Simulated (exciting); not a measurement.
Consider ZnO (zincite), space group P6_3mc.

```cif
data_structure
_symmetry_space_group_name_H-M 'P 1'
_symmetry_Int_Tables_number 1
_cell_length_a 3.2493
_cell_length_b 3.2493
_cell_length_c 5.2057
_cell_angle_alpha 90.000
_cell_angle_beta 90.000
_cell_angle_gamma 120.000
_cell_volume 47.60
loop_
_atom_site_label
_atom_site_type_symbol
_atom_site_fract_x
_atom_site_fract_y
_atom_site_fract_z
_atom_site_occupancy
Zn1 Zn 0.66667 0.33333 0.00000 1
Zn2 Zn 0.33333 0.66667 0.50000 1
O3 O 0.33333 0.66667 0.87901 1
O4 O 0.66667 0.33333 0.37901 1
```

Absorber: atom 1, with 4 O at 1.97 Å (tetrahedral, site symmetry 3m). Method: exciting, all-electron LAPW+lo, PBEsol, exchange and screened direct term (singlet BSE), 5×5×3 shifted k points, 19 conduction bands, |G+q| up to 3 bohr⁻¹, full RPA screening with nempty = 41, Lorentzian half width 0.83 eV.

**Question.** What does the Zn K spectrum look like, and is there a bound core exciton?

Bound core exciton? No bright one: the first bright state (over 5 % of the brightest) lies at 1.46 eV from the Kohn–Sham onset and at 0.57 eV from the lowest bare transition of its own mesh; weaker or dark states reach down to 0.27 eV. Maxima (height): 9.8 eV (1.00) and 20.2 eV (0.60).

Energy from the Kohn–Sham onset, core level to the lowest empty state found on the meshes used; Im ε in relative units:

```
E (eV)  Im ε
  -3.0  0.03
  -2.5  0.03
  -2.0  0.03
  -1.5  0.04
  -1.0  0.05
  -0.5  0.05
   0.0  0.07
   0.5  0.09
   1.0  0.11
   1.5  0.15
   2.0  0.21
   2.5  0.29
   3.0  0.39
   3.5  0.49
   4.0  0.55
   4.5  0.55
   5.0  0.58
   5.5  0.61
   6.0  0.62
   6.5  0.64
   7.0  0.65
   7.5  0.69
   8.0  0.78
   8.5  0.87
   9.0  0.94
   9.5  0.99
  10.0  1.00
  10.5  0.99
  11.0  0.94
  11.5  0.85
  12.0  0.74
  12.5  0.66
  13.0  0.61
  13.5  0.59
  14.0  0.54
  14.5  0.47
  15.0  0.42
  15.5  0.39
  16.0  0.38
  16.5  0.38
  17.0  0.39
  17.5  0.40
  18.0  0.43
  18.5  0.48
  19.0  0.51
  19.5  0.55
  20.0  0.59
  20.5  0.59
  21.0  0.54
  21.5  0.49
```

A mesh of 75 points doesn't converge binding energies, and fine structure above the first lines is partly noise of the mesh. The kernel cutoff is low for a compact core orbital, so the effect of exchange is a lower bound. The zero comes from the unshifted 5×5×3 ground-state mesh; it is exact only where the band minimum lies on that mesh. The structure is a published determination, not relaxed.

Wall times in the study that this comes from, which may hold more runs than are used here (exciting, PBEsol, LAPW, ZnO, 4 atoms, k-mesh 5×5×3), all on 4 MPI ranks of Arm Neoverse V1, shared host:

| run | empty bands | runs | wall time |
| --- | --- | --- | --- |
| SCF | – | 2 | 44 s each |
| core-level BSE | 19 | 1 | 11 min |

Each time is that of one step. Some steps read the files of earlier runs, which need not all be listed here.

[Banner, clock and machine lines of the logs are left out without a mark of their own.]

[Logs are printed without paths, hosts, clocks, repeated set-up lines and the standing remarks that a program may print on its own settings, such as how far it seeks lower states.]

[Hosts, paths, dates, database ids (printed as entryN), source tags and the programs' standing remarks are cut or masked in the printed files.]
